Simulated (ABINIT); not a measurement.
# Quasiparticle gap of TaAlO4 (Cmmm) in ABINIT, part 2 of 3

Wanted: ground state, empty states, screening and self-energy for TaAlO4 (Cmmm).

ABINIT 10.8.3; LDA and many-body steps on it, plane waves. Known limits of the many-body steps: not at the basis limit; no spin-orbit coupling; coarse k mesh.

So far. Step 2 (Ground state): The gap is direct, at Γ.

### 3. Bands along the symmetry lines

Level of this step: DFT, LDA, plane waves, norm-conserving pseudopotentials (ABINIT).

Levels along a band path, at the cheap level, show where the edges lie and whether the meshes to come will hold them.

Input file run.abi:

```
acell 3*1.0 Angstrom
rprim 
  3.224356000000 -3.279989000000 0.000000000000
  3.224356000000 3.279989000000 0.000000000000
  0.000000000000 0.000000000000 3.013948000000
ntypat 3
znucl 73 13 8
natom 6
typat 1 2 3 3 3 3
xred 
  0.000000000000 0.000000000000 0.000000000000
  0.500000000000 0.500000000000 0.500000000000
  0.691802000000 0.691802000000 0.000000000000
  0.798437000000 0.201563000000 0.500000000000
  0.201563000000 0.798437000000 0.500000000000
  0.308198000000 0.308198000000 0.000000000000
pp_dirpath "pseudos"
pseudos "Ta.upf, Al.upf, O.upf"
ecut 36
iscf -2
irdden 1
kptopt 0
nkpt 92
kpt 
  0.00000000 0.00000000 0.00000000
  -0.06250000 0.06250000 0.00000000
  -0.12500000 0.12500000 0.00000000
  -0.18750000 0.18750000 0.00000000
  -0.25000000 0.25000000 0.00000000
  -0.31250000 0.31250000 0.00000000
  -0.37500000 0.37500000 0.00000000
  -0.43750000 0.43750000 0.00000000
  -0.50000000 0.50000000 0.00000000
  -0.49894891 0.50105109 0.00000000
  -0.49789781 0.50210219 0.00000000
  -0.49684672 0.50315328 0.00000000
  -0.49579562 0.50420438 0.00000000
  -0.49474453 0.50525547 0.00000000
  -0.49369344 0.50630656 0.00000000
  -0.49264234 0.50735766 0.00000000
  -0.49159125 0.50840875 0.00000000
  0.49159125 0.49159125 0.00000000
  0.43014234 0.43014234 0.00000000
  0.36869344 0.36869344 0.00000000
  0.30724453 0.30724453 0.00000000
  0.24579562 0.24579562 0.00000000
  0.18434672 0.18434672 0.00000000
  0.12289781 0.12289781 0.00000000
  0.06144891 0.06144891 0.00000000
  0.00000000 0.00000000 0.00000000
  0.00000000 0.00000000 0.06250000
  0.00000000 0.00000000 0.12500000
  0.00000000 0.00000000 0.18750000
  0.00000000 0.00000000 0.25000000
  0.00000000 0.00000000 0.31250000
  0.00000000 0.00000000 0.37500000
  0.00000000 0.00000000 0.43750000
  0.00000000 0.00000000 0.50000000
  0.06144891 0.06144891 0.50000000
  0.12289781 0.12289781 0.50000000
  0.18434672 0.18434672 0.50000000
  0.24579562 0.24579562 0.50000000
  0.30724453 0.30724453 0.50000000
  0.36869344 0.36869344 0.50000000
  0.43014234 0.43014234 0.50000000
  0.49159125 0.49159125 0.50000000
  -0.49159125 0.50840875 0.50000000
  -0.49264234 0.50735766 0.50000000
  -0.49369344 0.50630656 0.50000000
  -0.49474453 0.50525547 0.50000000
  -0.49579562 0.50420438 0.50000000
  -0.49684672 0.50315328 0.50000000
  -0.49789781 0.50210219 0.50000000
  -0.49894891 0.50105109 0.50000000
  -0.50000000 0.50000000 0.50000000
  -0.50000000 0.50000000 0.43750000
  -0.50000000 0.50000000 0.37500000
  -0.50000000 0.50000000 0.31250000
  -0.50000000 0.50000000 0.25000000
  -0.50000000 0.50000000 0.18750000
  -0.50000000 0.50000000 0.12500000
  -0.50000000 0.50000000 0.06250000
  -0.50000000 0.50000000 0.00000000
  0.00000000 0.00000000 0.00000000
  0.00000000 0.06250000 0.00000000
  0.00000000 0.12500000 0.00000000
  0.00000000 0.18750000 0.00000000
  0.00000000 0.25000000 0.00000000
  0.00000000 0.31250000 0.00000000
  0.00000000 0.37500000 0.00000000
  0.00000000 0.43750000 0.00000000
  0.00000000 0.50000000 0.00000000
  0.00000000 0.50000000 0.06250000
  0.00000000 0.50000000 0.12500000
  0.00000000 0.50000000 0.18750000
  0.00000000 0.50000000 0.25000000
  0.00000000 0.50000000 0.31250000
  0.00000000 0.50000000 0.37500000
  0.00000000 0.50000000 0.43750000
  0.00000000 0.50000000 0.50000000
  0.00000000 0.43750000 0.50000000
  0.00000000 0.37500000 0.50000000
  0.00000000 0.31250000 0.50000000
  0.00000000 0.25000000 0.50000000
  0.00000000 0.18750000 0.50000000
  0.00000000 0.12500000 0.50000000
  0.00000000 0.06250000 0.50000000
  0.00000000 0.00000000 0.50000000
  -0.06250000 0.06250000 0.50000000
  -0.12500000 0.12500000 0.50000000
  -0.18750000 0.18750000 0.50000000
  -0.25000000 0.25000000 0.50000000
  -0.31250000 0.31250000 0.50000000
  -0.37500000 0.37500000 0.50000000
  -0.43750000 0.43750000 0.50000000
  -0.50000000 0.50000000 0.50000000
istwfk *1
nband 27
nbdbuf 2
tolwfr 1e-08
nstep 40
prtwf 0
prtvol 0
indata_prefix "in"
outdata_prefix "out"
tmpdata_prefix "tmp"
```

Command:

```console
$ OMP_NUM_THREADS=1 mpirun -n 8 abinit run.abi > log
```

Numbers of over 12 decimals in the logs are rounded to 6 here.

The program printed:

```text
.Version 10.8.3 of ABINIT. v10.8.2 released Aug 2026.

 Symmetries : space group Cm m m (# 65); Bravais oC (1-face-center ortho.)
[... echo of the input left out ...]
== DATASET  1 ==================================================================
-   mpi_nproc: 8, omp_nthreads: 1 (-1 if OMP is not activated)

--- !DatasetInfo
iteration_state: {dtset: 1, }
dimensions: {natom: 6, nkpt: 92, mband: 27, nsppol: 1, nspinor: 1, nspden: 1, mpw: 4468, }
cutoff_energies: {ecut:  36.0, pawecutdg:  -1.0, }
electrons: {nelect:   4.00000000E+01, charge:   0.00000000E+00, occopt:   1.00000000E+00, tsmear:   1.00000000E-02, }

 Real(R)+Recip(G) space primitive vectors, cartesian coordinates (Bohr,Bohr^-1):
 R(1)=  6.0931498 -6.1982809  0.0000000  G(1)=  0.0820594 -0.0806675  0.0000000
 R(2)=  6.0931498  6.1982809  0.0000000  G(2)=  0.0820594  0.0806675  0.0000000
 R(3)=  0.0000000  0.0000000  5.6955363  G(3)=  0.0000000  0.0000000  0.1755761
 Unit cell volume ucvol=  4.3020725E+02 bohr^3
 Angles (23,13,12)=  9.00000000E+01  9.00000000E+01  9.09801013E+01 degrees

 getcut: wavevector=  0.0000  0.0000  0.0000  ngfft=  48  48  32
         ecut(hartree)=     36.000   => boxcut(ratio)=   2.04496

--- Pseudopotential description ------------------------------------------------
- Ta Generated using ONCVPSP code by D. R. Hamann
- 73.00000  13.00000  180309                  znucl, zion, pspdat
12 -1012 3 -1 1432                            pspcod,pspxc,lmax,lloc,mmax
     nproj     2     2     2     2
  pspatm : epsatm=   21.65286212
         --- l  ekb(1:nproj) -->
             0   11.831622    1.485322
             1    5.658098    0.820586
             2    1.819325    0.225059
[...]
pspatm: atomic psp has been read  and splines computed

- Al Generated using ONCVPSP code by D. R. Hamann
- 13.00000   3.00000  180309                  znucl, zion, pspdat
12 -1012 2 -1 1854                            pspcod,pspxc,lmax,lloc,mmax
     nproj     2     2     2     0
  pspatm : epsatm=    0.57439143
         --- l  ekb(1:nproj) -->
[...]
pspatm: atomic psp has been read  and splines computed

- O Generated using ONCVPSP code by D. R. Hamann
-  8.00000   6.00000  201201                  znucl, zion, pspdat
12 -1012 2 -1 926                             pspcod,pspxc,lmax,lloc,mmax
     nproj     2     2     1     0
  pspatm : epsatm=    6.27558587
         --- l  ekb(1:nproj) -->
[...]
2   -1.033686
 pspatm: atomic psp has been read  and splines computed

--------------------------------------------------------------------------------

================================================================================
 prteigrs : about to open file out_EIG
 Non-SCF case, kpt    1 (  0.00000  0.00000  0.00000), residuals and eigenvalues=
  5.18E-09  9.15E-09  7.99E-09  9.43E-09  2.26E-09  1.86E-09  6.28E-09  3.95E-09
[...]
Non-SCF case, kpt   92 ( -0.50000  0.50000  0.50000), residuals and eigenvalues=
[...]
3.8700E-02  4.9039E-02  1.2225E-01  1.4809E-01  1.5783E-01  1.5920E-01
  1.6930E-01  1.8222E-01  3.2771E-01  3.3280E-01  3.7009E-01  5.0397E-01
[...]
--- !ResultsGS
iteration_state: {dtset: 1, }
comment   : Summary of ground state results
lattice_vectors:
- [  6.0931498,  -6.1982809,   0.0000000, ]
- [  6.0931498,   6.1982809,   0.0000000, ]
- [  0.0000000,   0.0000000,   5.6955363, ]
lattice_lengths: [   8.69167,    8.69167,    5.69554, ]
lattice_angles: [ 90.000,  90.000,  90.980, ] # degrees, (23, 13, 12)
lattice_volume:   4.3020725E+02
convergence: {deltae:  0.000E+00, res2:  0.000E+00, residm:  1.000E-08, diffor:  0.000E+00, }
etotal    :  -1.33900333E+02
entropy   :   0.00000000E+00
fermie    :   2.06010108E-01
cartesian_stress_tensor: null
pressure_GPa: null
xred      :
- [  0.0000E+00,   0.0000E+00,   0.0000E+00, Ta]
- [  5.0000E-01,   5.0000E-01,   5.0000E-01, Al]
- [  6.9180E-01,   6.9180E-01,   0.0000E+00,  O]
- [  7.9844E-01,   2.0156E-01,   5.0000E-01,  O]
- [  2.0156E-01,   7.9844E-01,   5.0000E-01,  O]
- [  3.0820E-01,   3.0820E-01,   0.0000E+00,  O]
cartesian_forces: null
force_length_stats: {min: null, max: null, mean: null, }

 Integrated electronic density in atomic spheres:
 ------------------------------------------------
 Atom  Sphere_radius  Integrated_density
[...]
================================================================================

 ----iterations are completed or convergence reached----

 Mean square residual over all n,k,spin=   59.700E-10; max=  99.998E-10
 reduced coordinates (array xred) for    6 atoms
[...]
cartesian coordinates (angstrom) at end:
    1      0.000000     0.000000     0.000000
    2      3.224356     0.000000     1.506974
    3      4.461232     0.000000     0.000000
    4      3.224356    -1.957740     1.506974
    5      3.224356     1.957740     1.506974
    6      1.987480     0.000000     0.000000
 length scales=  1.889726125908  1.889726125908  1.889726125908 bohr
              =  1.000000000000  1.000000000000  1.000000000000 angstroms
 prteigrs : about to open file out_EIG
 Eigenvalues (hartree) for nkpt=  92  k points:
 kpt#   1, nband= 27, wtk=  1.00000, kpt=  0.0000  0.0000  0.0000 (reduced coord)
[...]
kpt#   2, nband= 27, wtk=  1.00000, kpt= -0.0625  0.0625  0.0000 (reduced coord)
[...]
kpt#   3, nband= 27, wtk=  1.00000, kpt= -0.1250  0.1250  0.0000 (reduced coord)
[...]
kpt#  91, nband= 27, wtk=  1.00000, kpt= -0.4375  0.4375  0.5000 (reduced coord)
[...]
0.53313    0.53341    0.59692
 kpt#  92, nband= 27, wtk=  1.00000, kpt= -0.5000  0.5000  0.5000 (reduced coord)
[...]
-0.02075   -0.01913   -0.01621    0.03144    0.03870    0.04904    0.12225    0.14809
   0.15783    0.15920    0.16930    0.18222    0.32771    0.33280    0.37009    0.50397
   0.53166    0.53457    0.59148

== END DATASET(S) ==============================================================
================================================================================

 -outvars: echo values of variables after computation  --------
            nband          27
             nkpt          92
          spgroup          65
 [... the other variables as echoed above ...]

 Calculation completed.
```

Elapsed: 40 s, on 8 MPI ranks of Arm Neoverse V1, shared host; peak memory 0.66 GiB.

This step gave:

```
gap                        : 1.715 eV
k of the valence top       : 0, 0, 0
k of the conduction bottom : 0, 0, 0
least direct gap           : 1.715 eV
```

The gap is 1.715 eV, as in the run before at this level.

Electronic bands along the path, in eV, zero at the top of the highest filled band:

```tsv
point	band 17	band 18	band 19	band 20	band 21	band 22	band 23	band 24
Γ	-1.27	-0.54	-0.52	0.00	1.72	4.02	4.75	5.54
halfway	-1.83	-1.62	-0.80	-0.50	2.04	4.05	4.91	6.86
Y	-1.71	-1.41	-1.21	-1.07	2.04	4.09	5.10	6.41
halfway	-1.71	-1.41	-1.21	-1.07	2.04	4.09	5.10	6.42
C0	-1.71	-1.42	-1.20	-1.07	2.04	4.09	5.10	6.42
jump to Σ0	-1.71	-1.42	-1.20	-1.07	2.04	4.09	5.10	6.42
halfway	-1.85	-1.45	-1.00	-0.47	1.90	3.87	4.75	6.58
Γ	-1.27	-0.54	-0.52	0.00	1.72	4.02	4.75	5.54
halfway	-2.32	-1.02	-0.80	-0.66	3.21	4.18	4.30	7.53
Z	-2.60	-2.54	-1.04	-0.92	4.04	4.32	4.38	8.06
halfway	-2.12	-1.94	-1.57	-0.84	3.43	3.70	4.40	8.42
A0	-1.31	-1.27	-1.00	-0.65	3.31	3.45	4.46	8.11
jump to E0	-1.31	-1.27	-1.00	-0.65	3.31	3.45	4.46	8.11
halfway	-1.31	-1.27	-1.00	-0.65	3.31	3.45	4.46	8.11
T	-1.31	-1.27	-1.00	-0.65	3.31	3.45	4.46	8.11
halfway	-1.64	-1.46	-1.11	-0.94	3.33	3.56	4.24	7.65
Y	-1.71	-1.41	-1.21	-1.07	2.04	4.09	5.10	6.41
jump to Γ	-1.27	-0.54	-0.52	0.00	1.72	4.02	4.75	5.54
halfway	-1.48	-1.42	-0.76	-0.26	1.89	3.94	4.68	6.34
S	-2.19	-1.50	-0.86	-0.71	2.05	3.84	4.59	7.56
halfway	-2.35	-1.69	-0.90	-0.87	3.30	3.69	4.07	7.55
R	-2.09	-2.03	-1.60	-0.86	3.31	3.53	4.46	8.38
halfway	-2.14	-2.13	-1.76	-1.04	3.70	3.98	4.39	8.44
Z	-2.60	-2.54	-1.04	-0.92	4.04	4.32	4.38	8.06
halfway	-1.99	-1.65	-1.13	-1.02	3.65	3.85	4.43	8.20
T	-1.31	-1.27	-1.00	-0.65	3.31	3.45	4.46	8.11
```

### 4. Empty states on the mesh, 2×2×4 mesh, 68 bands

The sums over transitions need many empty states on a uniform mesh; this step solves for them.

Input file run.abi:

```
acell 3*1.0 Angstrom
rprim 
  3.224356000000 -3.279989000000 0.000000000000
  3.224356000000 3.279989000000 0.000000000000
  0.000000000000 0.000000000000 3.013948000000
ntypat 3
znucl 73 13 8
natom 6
typat 1 2 3 3 3 3
xred 
  0.000000000000 0.000000000000 0.000000000000
  0.500000000000 0.500000000000 0.500000000000
  0.691802000000 0.691802000000 0.000000000000
  0.798437000000 0.201563000000 0.500000000000
  0.201563000000 0.798437000000 0.500000000000
  0.308198000000 0.308198000000 0.000000000000
pp_dirpath "pseudos"
pseudos "Ta.upf, Al.upf, O.upf"
ecut 36
ngkpt 2 2 4
nshiftk 1
shiftk 0 0 0
kptopt 1
chksymbreak 0
iscf -2
irdden 1
istwfk *1
nband 68
nbdbuf 6
tolwfr 1e-09
nstep 60
prtvol 0
indata_prefix "in"
outdata_prefix "out"
tmpdata_prefix "tmp"
```

The program printed:

```text
.Version 10.8.3 of ABINIT. v10.8.2 released Aug 2026.

 Symmetries : space group Cm m m (# 65); Bravais oC (1-face-center ortho.)
[... echo of the input left out ...]
== DATASET  1 ==================================================================
-   mpi_nproc: 8, omp_nthreads: 1 (-1 if OMP is not activated)
-    --> not optimal distribution: autoparal keyword recommended in input file <--

--- !DatasetInfo
iteration_state: {dtset: 1, }
dimensions: {natom: 6, nkpt: 9, mband: 68, nsppol: 1, nspinor: 1, nspden: 1, mpw: 4468, }
cutoff_energies: {ecut:  36.0, pawecutdg:  -1.0, }
electrons: {nelect:   4.00000000E+01, charge:   0.00000000E+00, occopt:   1.00000000E+00, tsmear:   1.00000000E-02, }

 Real(R)+Recip(G) space primitive vectors, cartesian coordinates (Bohr,Bohr^-1):
 R(1)=  6.0931498 -6.1982809  0.0000000  G(1)=  0.0820594 -0.0806675  0.0000000
 R(2)=  6.0931498  6.1982809  0.0000000  G(2)=  0.0820594  0.0806675  0.0000000
 R(3)=  0.0000000  0.0000000  5.6955363  G(3)=  0.0000000  0.0000000  0.1755761
 Unit cell volume ucvol=  4.3020725E+02 bohr^3
 Angles (23,13,12)=  9.00000000E+01  9.00000000E+01  9.09801013E+01 degrees

 getcut: wavevector=  0.0000  0.0000  0.0000  ngfft=  48  48  32
         ecut(hartree)=     36.000   => boxcut(ratio)=   2.04496

--- Pseudopotential description ------------------------------------------------
- Ta Generated using ONCVPSP code by D. R. Hamann
- 73.00000  13.00000  180309                  znucl, zion, pspdat
12 -1012 3 -1 1432                            pspcod,pspxc,lmax,lloc,mmax
     nproj     2     2     2     2
  pspatm : epsatm=   21.65286212
         --- l  ekb(1:nproj) -->
             0   11.831622    1.485322
             1    5.658098    0.820586
             2    1.819325    0.225059
[...]
pspatm: atomic psp has been read  and splines computed

- Al Generated using ONCVPSP code by D. R. Hamann
- 13.00000   3.00000  180309                  znucl, zion, pspdat
12 -1012 2 -1 1854                            pspcod,pspxc,lmax,lloc,mmax
     nproj     2     2     2     0
  pspatm : epsatm=    0.57439143
         --- l  ekb(1:nproj) -->
[...]
pspatm: atomic psp has been read  and splines computed

- O Generated using ONCVPSP code by D. R. Hamann
-  8.00000   6.00000  201201                  znucl, zion, pspdat
12 -1012 2 -1 926                             pspcod,pspxc,lmax,lloc,mmax
     nproj     2     2     1     0
  pspatm : epsatm=    6.27558587
         --- l  ekb(1:nproj) -->
[...]
2   -1.033686
 pspatm: atomic psp has been read  and splines computed

--------------------------------------------------------------------------------

================================================================================
 prteigrs : about to open file out_EIG
 Non-SCF case, kpt    1 (  0.00000  0.00000  0.00000), residuals and eigenvalues=
  4.79E-10  3.89E-10  1.75E-10  2.22E-10  1.96E-10  3.20E-10  4.42E-10  4.49E-10
  3.46E-10  8.31E-10  4.57E-10  7.52E-10  5.48E-10  3.77E-10  7.68E-10  2.80E-10
  3.82E-10  6.34E-10  5.92E-10  2.35E-10  2.42E-10  7.39E-10  5.67E-10  9.11E-10
[...]
1.37E-07  5.42E-07  1.05E-05  4.24E-05
 -2.2980E+00 -1.0703E+00 -1.0634E+00 -1.0625E+00 -4.8180E-01 -4.1541E-01
 -4.0815E-01 -3.7815E-01 -5.8542E-02  1.5423E-02  1.5702E-02  2.1627E-02
  5.6791E-02  1.0017E-01  1.1018E-01  1.2932E-01  1.5939E-01  1.8623E-01
[...]
1.3804E+00  1.4255E+00  1.4357E+00  1.4614E+00  1.4720E+00  1.5120E+00
  1.5195E+00  1.5360E+00  1.5868E+00  1.6046E+00  1.6209E+00  1.6493E+00
  1.6942E+00  1.7328E+00
 prteigrs : prtvol=0 or 1, do not print more k-points.

--- !ResultsGS
iteration_state: {dtset: 1, }
comment   : Summary of ground state results
lattice_vectors:
- [  6.0931498,  -6.1982809,   0.0000000, ]
- [  6.0931498,   6.1982809,   0.0000000, ]
- [  0.0000000,   0.0000000,   5.6955363, ]
lattice_lengths: [   8.69167,    8.69167,    5.69554, ]
lattice_angles: [ 90.000,  90.000,  90.980, ] # degrees, (23, 13, 12)
lattice_volume:   4.3020725E+02
convergence: {deltae:  0.000E+00, res2:  0.000E+00, residm:  9.999E-10, diffor:  0.000E+00, }
etotal    :  -1.33900333E+02
entropy   :   0.00000000E+00
fermie    :   2.06010108E-01
cartesian_stress_tensor: null
pressure_GPa: null
xred      :
- [  0.0000E+00,   0.0000E+00,   0.0000E+00, Ta]
- [  5.0000E-01,   5.0000E-01,   5.0000E-01, Al]
- [  6.9180E-01,   6.9180E-01,   0.0000E+00,  O]
- [  7.9844E-01,   2.0156E-01,   5.0000E-01,  O]
- [  2.0156E-01,   7.9844E-01,   5.0000E-01,  O]
- [  3.0820E-01,   3.0820E-01,   0.0000E+00,  O]
cartesian_forces: null
force_length_stats: {min: null, max: null, mean: null, }

 Integrated electronic density in atomic spheres:
 ------------------------------------------------
 Atom  Sphere_radius  Integrated_density
[...]
================================================================================

 ----iterations are completed or convergence reached----

 Mean square residual over all n,k,spin=   51.283E-11; max=  99.985E-11
 reduced coordinates (array xred) for    6 atoms
[...]
0.201563000000      0.798437000000      0.500000000000
       0.308198000000      0.308198000000      0.000000000000

 cartesian coordinates (angstrom) at end:
    1      0.000000     0.000000     0.000000
    2      3.224356     0.000000     1.506974
[...]
6      1.987480     0.000000     0.000000
 length scales=  1.889726125908  1.889726125908  1.889726125908 bohr
              =  1.000000000000  1.000000000000  1.000000000000 angstroms
 prteigrs : about to open file out_EIG
 Eigenvalues (hartree) for nkpt=   9  k points:
 kpt#   1, nband= 68, wtk=  0.06250, kpt=  0.0000  0.0000  0.0000 (reduced coord)
[...]
1.23838    1.32074    1.33832    1.33987    1.35156    1.36787    1.38041    1.42545
   1.43571    1.46140    1.47199    1.51197    1.51946    1.53604    1.58683    1.60461
   1.62092    1.64929    1.69422    1.73285
 prteigrs : prtvol=0 or 1, do not print more k-points.

== END DATASET(S) ==============================================================
================================================================================

 -outvars: echo values of variables after computation  --------
            nband          68
             nkpt           9
          spgroup          65
 [... the other variables as echoed above ...]

 Calculation completed.
```

Wall time 19 s (8 MPI ranks); peak memory 0.53 GiB.

Numbers from this step:

| Quantity | Value |
| --- | --- |
| gap | 1.715 eV |
| k of the valence top | 0, 0, 0 |
| k of the conduction bottom | 0, 0, 0 |
| least direct gap | 1.715 eV |
| k points computed | 9 |
| lowest point of the top converged band, above the valence top | 36.19 eV |

On this mesh the gap is 1.715 eV.

(Part 2 of 3 ends here.)

[Paths, hosts, dates, memory and timing lines, banners, echoed tables and standing remarks are left out of the program output.]

[Logs are printed without paths, hosts, clocks, repeated set-up lines and the standing remarks that a program may print on its own settings, such as how far it seeks lower states.]

[Runs of the session that timed out or met a known fault of the program may be left out.]

[Hosts, paths, dates, database ids (printed as entryN), source tags and the programs' standing remarks are cut or masked in the printed files.]

[G0W0 gaps are taken among the corrected bands and points alone; a level outside them can change the order at an edge.]

[Where the unnamed code stands beside ABINIT at settings called matched, ABINIT's density can come from a denser mesh and the files from another edition; pairs whose starting gaps differed by over 0.03 eV were left out, so agreement reads better than it is.]
